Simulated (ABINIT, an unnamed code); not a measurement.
# A GW chain in ABINIT: KIO3 (R3c), part 3 of 3

Wanted: ground state, empty states, screening and self-energy for KIO3 (R3c).

ABINIT 10.8.3; PBEsol and many-body steps on it, plane waves. Known limits of the many-body steps: not at the basis limit; no spin-orbit coupling; coarse k mesh.

So far. Step 4 (Empty states on the mesh, 2×2×2 mesh, 544 bands): On this mesh the gap is 2.808 eV. Step 5 (Screening, 2×2×2 mesh, 496 bands, screening to 217.7 eV): Local fields lower ε∞ by 16 %. On a Γ-centred mesh this coarse the value itself is usually too large, while a short band sum pulls it down.

### 6. Self-energy, 2×2×2 mesh, 496 bands, screening to 217.7 eV

The self-energy is evaluated for the states that the input lists, and the levels follow from it, in one-shot runs by the linearised quasiparticle equation.

This step: G0W0 on PBEsol, plane waves, norm-conserving pseudopotentials.

run.abi

```
acell 3*1.0 Angstrom
rprim 
  3.140576631896 1.813212763813 5.136469555108
  -3.140576631896 1.813212763813 5.136469555108
  0.000000000000 -3.626425527694 5.136469555084
ntypat 3
znucl 19 53 8
natom 10
typat 1 1 2 2 3 3 3 3 3 3
xred 
  0.245790140000 0.245790140000 0.245790140000
  0.745790140000 0.745790140000 0.745790140000
  0.995903270000 0.995903270000 0.995903270000
  0.495903270000 0.495903270000 0.495903270000
  0.227187760000 0.740064830000 0.853433150000
  0.853433150000 0.227187760000 0.740064830000
  0.740064830000 0.853433150000 0.227187760000
  0.727187760000 0.353433150000 0.240064830000
  0.240064830000 0.727187760000 0.353433150000
  0.353433150000 0.240064830000 0.727187760000
pp_dirpath "pseudos"
pseudos "K.upf, I.upf, O.upf"
ecut 36
ngkpt 2 2 2
nshiftk 1
shiftk 0 0 0
kptopt 1
chksymbreak 0
istwfk *1
occopt 1
irdwfk 1
optdriver 4
nband 496
gwcalctyp 0
ecutsigx 36
symsigma 1
nkptgw 1
kptgw 
  0.0000000000 0.0000000000 0.0000000000
bdgw 
  33 36
ecuteps 8
irdscr 1
ppmodel 1
indata_prefix "in"
outdata_prefix "out"
tmpdata_prefix "tmp"
```

On the command line:

```
> OMP_NUM_THREADS=1 mpirun -n 4 abinit run.abi > log
```

Numbers of over 12 decimals in the logs are rounded to 6 here.

What it wrote:

```text
.Version 10.8.3 of ABINIT. v10.8.2 released Aug 2026.

 Symmetries : space group R3 c (#161); Bravais hR (rhombohedral)
[... echo of the input left out ...]
== DATASET  1 ==================================================================
-   mpi_nproc: 4, omp_nthreads: 1 (-1 if OMP is not activated)

--- !DatasetInfo
iteration_state: {dtset: 1, }
dimensions: {natom: 10, nkpt: 4, mband: 496, nsppol: 1, nspinor: 1, nspden: 1, mpw: 12262, }
cutoff_energies: {ecut:  36.0, pawecutdg:  -1.0, }
electrons: {nelect:   6.80000000E+01, charge:   0.00000000E+00, occopt:   1.00000000E+00, tsmear:   1.00000000E-02, }

 SIGMA: Calculation of the GW corrections

 Based on a program developped by R.W. Godby, V. Olevano, G. Onida, and L. Reining.
 Incorporated in ABINIT by V. Olevano, G.-M. Rignanese, and M. Torrent.
.Using double precision arithmetic ; gwpc =  8

[... cell and pseudopotentials left out ...]
--------------------------------------------------------------------------------

 ==== K-mesh for the wavefunctions ====
 Number of points in the irreducible wedge :     4
[... list of points left out ...]
 Together with  6 symmetry operations and time-reversal symmetry
 yields     8 points in the full Brillouin Zone.

 ==== Q-mesh for screening function ====
 Number of points in the irreducible wedge :     4
[... list of points left out ...]
 Together with  6 symmetry operations and time-reversal symmetry
 yields     8 points in the full Brillouin Zone.

 vcoul_init : cutoff-mode = AUXILIARY_FUNCTION
 q-points for optical limit:   1
     1)      0.000010    0.000020    0.000030
 setmesh: FFT mesh size selected  =    72x   72x   72
          total number of points  =       373248

 Number of electrons calculated from density =   68.0000; Expected =   68.0000
 average of density, n =  0.057417
 r_s =    1.6080
 omega_plasma =   23.1140 [eV]

 === KS Band Gaps ===
  >>>> For spin  1
   Minimum direct gap =   2.8085 [eV], located at k-point      :   0.0000  0.0000  0.0000
   Fundamental gap    =   2.8085 [eV], Top of valence bands at :   0.0000  0.0000  0.0000
                                       Bottom of conduction at :   0.0000  0.0000  0.0000
 SIGMA fundamental parameters:
 PLASMON POLE MODEL  1
 number of plane-waves for SigmaX                12087
 number of plane-waves for SigmaC and W           1243
 number of plane-waves for wavefunctions         12087
 number of bands                                   496
 number of independent spin polarizations            1
 number of spinorial components                      1
 number of k-points in IBZ                           4
 number of q-points in IBZ                           4
 number of symmetry operations                       6
 number of k-points in BZ                            8
 number of q-points in BZ                            8
 number of frequencies for dSigma/dE                 9
 frequency step for dSigma/dE [eV]                0.25
 number of omega for Sigma on real axis              0
 max omega for Sigma on real axis  [eV]           0.00
 zcut for avoiding poles [eV]                     0.10

 EPSILON^-1 parameters (SCR file):
 dimension of the eps^-1 matrix on file           1243
 dimension of the eps^-1 matrix used              1243
 number of plane-waves for wavefunctions         12087
 number of bands                                   496
 number of q-points in IBZ                           4
 number of frequencies                               2
 number of real frequencies                          1
 number of imag frequencies                          1

 matrix elements of self-energy operator (all in [eV])

 Perturbative Calculation

--- !SelfEnergy_ee
iteration_state: {dtset: 1, }
kpoint     : [   0.000,    0.000,    0.000, ]
spin       : 1
KS_gap     :    2.808
QP_gap     :    4.480
Delta_QP_KS:    1.672
data: !SigmaeeData |
     Band     E0 <VxcDFT>   SigX SigC(E0)      Z dSigC/dE  Sig(E)    E-E0       E
       33   1.623 -19.327 -24.481   4.383   0.762  -0.312 -19.915  -0.587   1.036
       34   2.196 -17.146 -20.346   2.459   0.789  -0.267 -17.731  -0.585   1.610
       35   5.004 -13.758  -9.874  -2.553   0.817  -0.225 -12.671   1.087   6.091
       36   5.004 -13.758  -9.874  -2.553   0.817  -0.225 -12.671   1.087   6.091

== END DATASET(S) ==============================================================
================================================================================

 -outvars: echo values of variables after computation  --------
           etotal      0.0000000000E+00
            nband         496
             nkpt           4
          spgroup         161
 [... the other variables as echoed above ...]

 Calculation completed.
```

This step gave:

| Property | Result |
| --- | --- |
| G0W0 gap on the points computed | 4.481 eV |
| starting gap on the mesh | 2.808 eV |
| k of the valence top | 0, 0, 0 |
| k of the conduction bottom | 0, 0, 0 |
| Z at the valence top | 0.789 |
| Z at the conduction bottom | 0.817 |
| least direct G0W0 gap on the computed points | 4.481 eV |

The gap on the mesh goes from 2.81 eV to 4.48 eV, a correction of +1.67 eV.

Limits: finite bands, cutoff and mesh; no spin-orbit coupling; coarse k mesh. v1 is the top filled band, c1 the lowest empty one. The levels before and after the correction (eV, zero at the valence-band top of each column):

|  | conduction bottom | valence top |
| --- | --- | --- |
| Kohn-Sham | 2.81 | 0.00 |
| G0W0 | 4.48 | 0.00 |

|  | level | energy (eV) |
| --- | --- | --- |
| Kohn-Sham | Γ v2 | -0.573 |
| Kohn-Sham | Γ v1 | 0.000 |
| Kohn-Sham | Γ c1-c2 | 2.808 |
| G0W0 | Γ v2 | -0.574 |
| G0W0 | Γ v1 | 0.000 |
| G0W0 | Γ c1-c2 | 4.481 |

### 8. Outcome

```yaml
pbesol_gap: 2.81 eV, direct
g0w0_gap_on_the_mesh: 4.48 eV
gw_settings: 2×2×2 mesh, 496 bands, screening to 217.7 eV, Godby-Needs plasmon pole
known_limits: not at the basis limit; no spin-orbit coupling; coarse k mesh
```

What this shows: G0W0 moves the gap on the mesh from 2.81 eV to 4.48 eV (+1.67 eV), with Z of 0.79 and 0.82 at the edges. Local fields lower the RPA ε∞ on this mesh from 4.10 to 3.44; a Γ-centred mesh this coarse tends to raise both, most where the direct gap is narrow, while a short band sum lowers them. Only 1 of the mesh's irreducible points was corrected, so a valley elsewhere could overtake. Bands and cutoff are finite, so the gap is not at the basis limit. The miss can reach some tenths of an eV and take either sign; the mesh is an error of its own. In the G0W0 run levels were corrected at 1 k point alone, so a gap called «on the mesh» is the least over those, and an edge elsewhere would be missed. The 2×2×2 mesh is coarse for this cell, which bears on the long-range parts of exchange and screening. The many-body steps are scalar-relativistic: spin-orbit coupling is not in them.

[Paths, hosts, dates, memory and timing lines, banners, echoed tables and standing remarks are left out of the program output.]

[Logs are printed without paths, hosts, clocks, repeated set-up lines and the standing remarks that a program may print on its own settings, such as how far it seeks lower states.]

[Runs of the session that timed out or met a known fault of the program may be left out.]

[Hosts, paths, dates, database ids (printed as entryN), source tags and the programs' standing remarks are cut or masked in the printed files.]

[G0W0 gaps are taken among the corrected bands and points alone; a level outside them can change the order at an edge.]

[Where the unnamed code stands beside ABINIT at settings called matched, ABINIT's density can come from a denser mesh and the files from another edition; pairs whose starting gaps differed by over 0.03 eV were left out, so agreement reads better than it is.]
